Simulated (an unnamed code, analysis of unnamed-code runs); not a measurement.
# Li2ZnCl4 (Fd-3m): H_i (bond centre, by Cl), q = +1, part 2 of 3

One charge state (+1) of a hydrogen interstitial in Li2ZnCl4 (Fd-3m), run in a cell of 56 host atoms with 1 H put in.

unnamed code; plane-wave PAW DFT, PBEsol; relaxation and single points of a defect supercell at fixed charge in a uniform background.

So far: The structure; Relaxing the atoms, PBEsol.

## Step 2: Relaxing the atoms, PBEsol (continued)

Level of this step: plane-wave PAW DFT, PBEsol; relaxation of all atoms of a defect supercell at fixed charge in a uniform background; PAW set soft_1 (unnamed code).

The steps of the relaxation (22 of 24):

| step | energy less that of the first step (eV) | largest force component (eV/Å) |
| --- | --- | --- |
| 1 | 0.0000 | 10.0497 |
| 2 | -2.6799 | 5.2785 |
| 3 | -4.1317 | 2.2693 |
| 4 | -4.7520 | 1.0578 |
| 5 | -5.0692 | 0.5658 |
| 6 | -5.2354 | 0.3227 |
| 8 | -5.3883 | 0.1116 |
| 9 | -5.4255 | 0.0985 |
| 10 | -5.4571 | 0.4814 |
| 11 | -5.4992 | 0.4289 |
| 12 | -5.5425 | 0.3705 |
| 13 | -5.5803 | 0.2047 |
| 14 | -5.5718 | 0.1999 |
| 15 | -5.5966 | 0.0389 |
| 16 | -5.6000 | 0.0330 |
| 17 | -5.5995 | 0.0737 |
| 19 | -5.6018 | 0.0198 |
| 20 | -5.6021 | 0.0175 |
| 21 | -5.6022 | 0.0066 |
| 22 | -5.6022 | 0.0066 |
| 23 | -5.6023 | 0.0084 |
| 24 | -5.6024 | 0.0064 |

Relaxation steps 14, 17 were tried and not accepted.

The atoms that moved most (Å, from the sites as typed, ahead of the random displacement, the mean shift of all atoms taken out):

| atom | dx | dy | dz | length |
| --- | --- | --- | --- | --- |
| Zn22 | -1.172 | 0.654 | 0.655 | 1.493 |
| H57 | 0.696 | 0.386 | 0.389 | 0.886 |
| Cl32 | 0.396 | 0.010 | 0.011 | 0.397 |
| Cl34 | -0.276 | -0.174 | -0.173 | 0.369 |
| Zn17 | 0.080 | 0.186 | 0.187 | 0.276 |
| Li4 | -0.045 | 0.012 | -0.217 | 0.222 |
| Li8 | -0.045 | -0.216 | 0.012 | 0.221 |
| Li6 | 0.052 | 0.000 | -0.199 | 0.206 |

The largest force component ends at 0.0064 eV/Å, within the tolerance of 0.01 eV/Å. The energy fell by 5.60 eV, counted from the randomly displaced start.

Neighbours of H57 at the end:

| atom | distance (Å) |
| --- | --- |
| Cl26 | 1.352 |
| Cl34 | 2.017 |
| Zn22 | 2.842 |
| Li12 | 3.024 |
| Cl48 | 3.095 |
| Cl44 | 3.098 |
| Li16 | 3.284 |
| Cl54 | 3.411 |
| Cl50 | 3.413 |

## Step 3: Single point

This run also reports how far each state near the gap is spread.

The input, qp1.point/input.yaml:

```yaml
crystal:
  checkpoint: "../qp1.relax_smeared.run"
  host: checkpoint
total_charge: 1
basis:
  ecutwfc: 420
  xc_grid: 2
hamiltonian:
  xc: pbesol
  pseudopotentials: { kind: paw, paw: { folder: soft_1 }, xc_functional: pbe }
kpoints:
  mp_grid: { grid: [1, 1, 1] }
scf:
  occupations: { method: fermi_dirac, width: 0.01 }
  max_iter: 100
output:
  forces: true
  eigenvalues: true
  charged_corrections:
    epsilon: 3.24
    static_epsilon: 8.04
    defect_position: [0.314138, 0.685862, 0.685862]
  eigenstates: { localisation: true }
  populations: true
  band_densities: [{ bands: [v1, v1] }, { bands: [c1, c1] }]
  write_density: true
  write_potential: true
  volumetric_format: npy
  elf: true
checkpoint:
  read: "../qp1.relax_smeared.run"
  write: "../qp1.point.run"
  compress: false
  write_wavefunctions: false
  write_every: 100000
```

The run is started by

```
dft run input.yaml --threads 4 --pin off --max-ram 7536MiB --backend cpu --events-out ev --progress --plain --runs-dir out
```

Numbers of over 12 decimals in the logs are rounded to 6 here.

The program printed:

```text
[...]
crystal.checkpoint: the structure is that of <dir>, a `relax` run, at its step 24: its result, under pbesol at a charge of 1 e; 57 atoms read, 0 with a starting moment; crystal.structure_sha256 for this input is
[...]
Crystal: 57 atoms, lattice volume = 1071.315 Å³
Basis set: ecut = 420 eV, 20863 PW (Γ), exchange–correlation on 144×144×144 points (8 copies of the dense FFT grid, shifted against one another)
Bands: 241, of which v1, the nominal top of the filled ones, is band 184 counted from 1 (183 counted from 0)
Symmetry: 1 space group operations
[...]
k-points: 1
[...]
Stability of the state it starts from, as read at its close in the unpolarized treatment: not read negative (Ritz values of 1 − χ₀K, real part plus size of imaginary part, from 1.1 to 1.3, by its mixing steps under no symmetry)
[...]
SCF iter   1: F=—  HF=-63545.345569 eV  |F-HF|=—  |Δ(HF+E_count)|=         —  Δρ=1.06e-6  dr2=1.30e-8  ethr=1.12e-11  ⟨swp⟩=5.0  Hψ=591  notcnv=0
[...]
SCF iter   2: F=-63545.345569 eV  HF=-63545.345569 eV  |F-HF|=5.57e-9  |Δ(HF+E_count)|=   8.37e-9  Δρ=6.62e-7  dr2=5.98e-9  ethr=3.54e-12  ⟨swp⟩=7.0  Hψ=1252  notcnv=0
SCF 1 converged in 2 iterations: F = -63545.345569 eV  dr2 = 5.98e-9
[...]
SCF converged after 2 iterations
Free energy (F): -63545.345569 eV
[...]
Internal energy: -63545.345569 eV  (E = F + TS)
E sigma→0 (E₀):  -63545.345569 eV
Fermi energy:    4.287716 eV
[...]
--- Forces (eV/Å), atoms counted from 1 ---
  atom   1  Li    -0.00020766    -0.00059409    -0.00069824
  atom   2  Li    -0.00045955     0.00022607     0.00011610
  [... 3 atoms left out ...]
  atom   6  Li    -0.00034212    -0.00044508    -0.00005291
  [... 5 atoms left out ...]
  atom  12  Li    -0.00044221    -0.00007664     0.00013720
  [... 9 atoms left out ...]
  atom  22  Zn     0.00005173     0.00251214     0.00430981
  [... 3 atoms left out ...]
  atom  26  Cl     0.00014278     0.00639078     0.00408726
  [... 7 atoms left out ...]
  atom  34  Cl    -0.00097671     0.00034904    -0.00073932
  [... 11 atoms left out ...]
  atom  46  Cl     0.00006195     0.00031839     0.00012018
  [... 3 atoms left out ...]
  atom  50  Cl    -0.00001644    -0.00064048    -0.00233515
  [... 3 atoms left out ...]
  atom  54  Cl     0.00023831     0.00043071    -0.00221990
  [... 2 atoms left out ...]
  atom  57  H     -0.00142021    -0.00560762    -0.00626264
  max |Σ_I F_I| component: 3.79e-5 eV/Å
--- Charged-cell corrections in eV (Makov–Payne, q = +1.000 e, ε = 3.240 of the electrons, 8.040 with the ions) ---
[...]
E_corr1          = +0.616182  (monopole, q²α_M/2εL)
  F Makov-Payne    = n/a  (the rows are of the electrons' constant alone; dft place-levels tells what screens the charge)
[...]
--- Band table (eV) ---
[...]
--- Löwdin populations: 57 sites ---
  site symbol       q [e]
     0     Li      2.3441
     1     Li      2.3462
  [... 3 atoms left out ...]
     5     Li      2.3440
  [... 5 atoms left out ...]
    11     Li      2.3454
  [... 9 atoms left out ...]
    21     Zn     10.6267
  [... 3 atoms left out ...]
    25     Cl      7.2001
  [... 7 atoms left out ...]
    33     Cl      7.5132
  [... 11 atoms left out ...]
    45     Cl      7.5925
  [... 3 atoms left out ...]
    49     Cl      7.5803
  [... 3 atoms left out ...]
    53     Cl      7.5803
  [... 2 atoms left out ...]
    56      H      0.7608
  spilling = 0.006628 (of n_electrons = 368.000000)
--- Band densities, each state counted as filled ---
  window                                       electrons  max residual (eV)  cut levels
  bands: [v1, v1]                               2.000000            8.5e-10           0
  bands: [c1, c1]                               2.000000             1.9e-5           0
```

Run time: 9.6 s. Hardware: 4 threads of Arm Neoverse N1, shared host; peak memory 1.1 GiB; 34 s of CPU time.

From eigenstates.tsv, first k-point; energies on the run's zero. The participation number counts the atoms that a state is spread over, of 57; bands count from 0.

| spin | band | energy (eV) | occupation | participation | largest share on | share |
| --- | --- | --- | --- | --- | --- | --- |
| both | 178 | 1.987 | 2.00 | 20.2 | Cl25 | 0.08 |
| both | 179 | 2.019 | 2.00 | 17.7 | Cl36 | 0.08 |
| both | 180 | 2.030 | 2.00 | 13.5 | Cl31 | 0.16 |
| both | 181 | 2.153 | 2.00 | 35.4 | Cl51 | 0.04 |
| both | 182 | 2.179 | 2.00 | 34.2 | Cl33 | 0.05 |
| both | 183 | 2.193 | 2.00 | 35.3 | Cl31 | 0.05 |
| both | 184 | 6.380 | 0.00 | 33.5 | Zn22 | 0.07 |
| both | 185 | 6.590 | 0.00 | 33.9 | Zn21 | 0.07 |
| both | 186 | 7.234 | 0.00 | 8.3 | Zn22 | 0.31 |
| both | 187 | 8.010 | 0.00 | 8.7 | Zn17 | 0.29 |
| both | 188 | 8.078 | 0.00 | 17.7 | Zn21 | 0.15 |

Under PBEsol at the zone centre alone, the highest filled state is spread over 35 of 57 atoms, and the lowest empty one, 4.19 eV above it, is spread over 34 of 57 atoms.

Valence electrons by atom (Löwdin), nearest atoms first, with the excess over far atoms of the same element, which can also hold differences between inequivalent host sites (the log counts sites from 0):

| atom | distance from the centre (Å) | electrons | excess |
| --- | --- | --- | --- |
| H57 | 0.88 | 0.761 | - |
| Cl26 | 1.07 | 7.200 | -0.391 |
| Cl34 | 2.57 | 7.513 | -0.078 |
| Zn22 | 2.60 | 10.627 | 0.022 |
| Cl50 | 3.00 | 7.580 | -0.011 |
| Cl54 | 3.00 | 7.580 | -0.011 |
| Li12 | 3.45 | 2.345 | -0.001 |
| Li1 | 3.50 | 2.344 | -0.003 |

Smooth density of the highest filled band in the ac plane at fractional y = 0.686, through the centre, with atoms of H within 0.45 Å of it.

Ten steps, logarithmic in the rise over the least value, from '_' (-0.04 × 1e-2 Å⁻³) to '@' (3.42 × 1e-2 Å⁻³), each cell a mean:
```
..::------::......::::::::......::::----::....::::----::..
....::::::........................::----::::..............
..::==++++--::....::::::......::==++++==::................
::==**##**++--....::::::......--**%%%%##==::....::::::....
::--++****==::....::::::......--**##%%##++::....::::::....
..::--==----::....::::::::....::==++++++--::....::::::::..
......::............::::::......::::::::........::::::::..
....................::::::......................::----::..
................::==****++--......::::::....::==**%%##++--
................::++####**==::....::::::....--++%%@@%%**==
................::==++**++--::......::......::==**####++--
..................::------::................::--======--::
..................................................::......
..::--====--::......::::......::==++++--::................
..--**%%%%**==....::::::::..::==**%%%%**==::..............
::==##@@@@##++::..::::::::..::==##@@@@##++::..............
::==**####**==::..::::::::..::--**####**--::::::..........
..::--==++==::....::----::....::--====--::::----..::::....
......::::........::----::................____..::::::....
..................::----::......................::----::..
..............::--**##%%**==::..............::==**%%##**--
::....::::....::++%%@@@@%%++::..............--**%%@@@@##==
::..::::::....::==##%%%%##++::......::......--++%%@@%%##==
....::::::::....--==++++++--::....::::::....::==++****==--
```
Columns run along a (10.2 Å), rows up along c (10.2 Å). Atoms in or near the plane, at fractional coordinates: H at (0.38, 0.72).

Smooth density of the lowest empty band in the ac plane at fractional y = 0.686, through the centre, with atoms of H within 0.45 Å of it.

Ten steps, logarithmic in the rise over the least value, from '_' (0.02 × 1e-3 Å⁻³) to '@' (6.97 × 1e-3 Å⁻³), each cell a mean:
```
__::====--........____::==++++==::==++==..::======--::..__
..++%%%%##==..::::..::--++++==::**%%@@##--==******++--::__
::**%%@@%%==::----::--==++++----%%@@@@++==**######**==--..
..==**##++==++++========++==::::**##==**%%%%@@@@%%##**==--
========++********++++++++==--..::--++%%@@@@@@@@@@%%##++++
++++****########**********==------++##%%@@@@@@@@@@%%##++++
==++**########**++++++++==::::--==**##%%@@@@@@@@@@##++----
::==++******++++--::==++++--__::==++##%%%%@@@@@@%%++====::
..==++++++++==--..==##%%##++__..--==++**##%%%%##++++%%%%==
::==========--::__==######==__..::----++****++--==%%@@%%==
==++++==----::..__..--==--__..::------======--..==####==..
++++==::......::::........::------::::::::--::..__....::==
==--::====....----==------------..__....__..::--::--====++
::--##%%##==::==++++++==----::..::++##**::..--========++==
__++%%@@**--++######++==--::....++%%@@##====++****++++==--
__==##**==##%%%%%%%%**++--::....++%%%%**==##%%%%##**++==::
__..::==##@@@@@@@@@@%%**++--..__::====++##%%@@@@%%**++--::
::--==**%%@@@@@@@@@@%%##++--::::::==**%%@@%%@@@@%%**==--::
--==**##%%@@@@@@@@@@%%**--::::--==**##@@@@@@%%%%**--..__..
::==++##%%@@@@@@@@@@##==--::__--==**##%%@@@@%%**--++++--__
::--==++##%%%%%%%%##==**##++__--==++**##%%##**--**%%##++__
::::--==++**##**++--**%%%%++..==++++++****++----####**--__
::::::::--==++==::--####**::--++++========--::..====--____
..______..::--::____--::..--++++==::....::::::::..____....
```
Columns run along a (10.2 Å), rows up along c (10.2 Å). Atoms in or near the plane, at fractional coordinates: H at (0.38, 0.72).

Electrostatic potential energy in the ac plane at fractional y = 0.686, through the centre, with atoms of H within 0.45 Å of it. With pseudopotentials it is smooth inside the atoms' cores, unlike the true potential.

Ten even steps from '_' (-24 eV) to '@' (9 eV), each cell a mean:
```
@@@@@@%%%%@@@@@@@@@@@@@@@@@@@@@@@@@@%%@@@@@@@@@@@@@@@@@@@@
@@%%##++**%%@@@@@@@@@@@@@@@@@@@@%%**==++%%@@@@@@%%%%%%@@@@
@@%%++::==##@@@@@@@@@@@@@@@@@@@@**..____**%%@@%%%%##%%%%@@
@@%%**==++%%@@@@@@@@@@@@@@@@@@@@**..__..**%%@@%%%%##%%%%@@
@@@@%%##%%%%@@@@@@@@@@@@@@@@@@@@%%**++**%%@@@@@@%%%%%%@@@@
@@@@@@@@%%@@@@@@@@@@####%%@@@@@@@@@@%%@@@@@@@@@@@@@@@@@@@@
@@@@@@@@@@@@@@@@@@%%++--**%%@@@@@@@@@@@@@@@@@@@@%%%%%%@@@@
@@@@@@@@@@@@@@@@%%**::..--##@@@@@@%%##%%%%@@@@%%==::--##@@
@@@@@@@@@@@@@@@@%%++______**%%@@%%##****%%%%%%##..____==%%
@@@@@@@@@@@@@@@@@@**..__--##@@@@%%##****%%@@@@##--..::**@@
@@@@@@@@@@@@@@@@@@%%######@@@@@@@@%%%%%%%%@@@@@@%%####%%@@
@@@@@@@@@@@@@@@@@@@@@@@@@@@@@@@@@@@@@@@@@@@@@@@@@@@@@@@@@@
@@@@@@@@@@@@@@@@@@@@@@@@@@@@@@@@@@%%%%@@@@@@@@@@@@@@@@@@@@
@@@@##++==##@@@@@@%%%%%%%%@@@@@@%%++==**%%@@@@@@@@@@@@@@@@
@@%%==____--##@@@@%%****##%%@@%%**..__--##@@@@@@@@@@@@@@@@
@@%%++..__--%%@@%%##++++**%%@@@@##--..==##%%%%%%@@@@@@@@@@
@@@@%%****##%%@@@@%%####%%%%@@@@%%##**##++--==**%%@@@@@@@@
@@@@@@@@%%@@@@@@@@@@%%%%@@@@@@@@@@@@%%##::____--##@@@@@@@@
@@@@@@%%%%@@@@@@@@@@%%%%@@@@@@@@@@@@@@##--____--##%%@@@@@@
@@@@%%####%%@@@@%%##====##@@@@@@@@@@@@%%##++++****++**%%@@
@@%%##****%%%%@@%%--____--%%@@@@@@@@@@@@%%%%%%##--__::**@@
@@%%%%####%%@@@@%%==____==%%@@@@@@@@@@@@@@@@@@%%==..--##@@
@@@@%%%%%%@@@@@@@@%%****##@@@@@@@@@@@@@@@@@@@@@@%%####%%@@
@@@@@@@@@@@@@@@@@@@@@@@@@@@@@@@@@@@@@@@@@@@@@@@@@@@@@@@@@@
```
Columns run along a (10.2 Å; values clipped at the 3rd and 97th percentile), rows up along c (10.2 Å). Atoms in or near the plane, at fractional coordinates: H at (0.38, 0.72).

(Part 2 of 3 ends here.)

[Logs are printed without paths, hosts, clocks, repeated set-up lines and the standing remarks that a program may print on its own settings, such as how far it seeks lower states.]

[Hosts, paths, dates, database ids (printed as entryN), source tags and the programs' standing remarks are cut or masked in the printed files.]

[A defect's name tells the site on which it was built; relaxed atoms can leave that site.]

[For some hosts the program warned that the k-mesh of the response run may be too coarse for force constants and the static dielectric constant; such warnings are not shown here.]
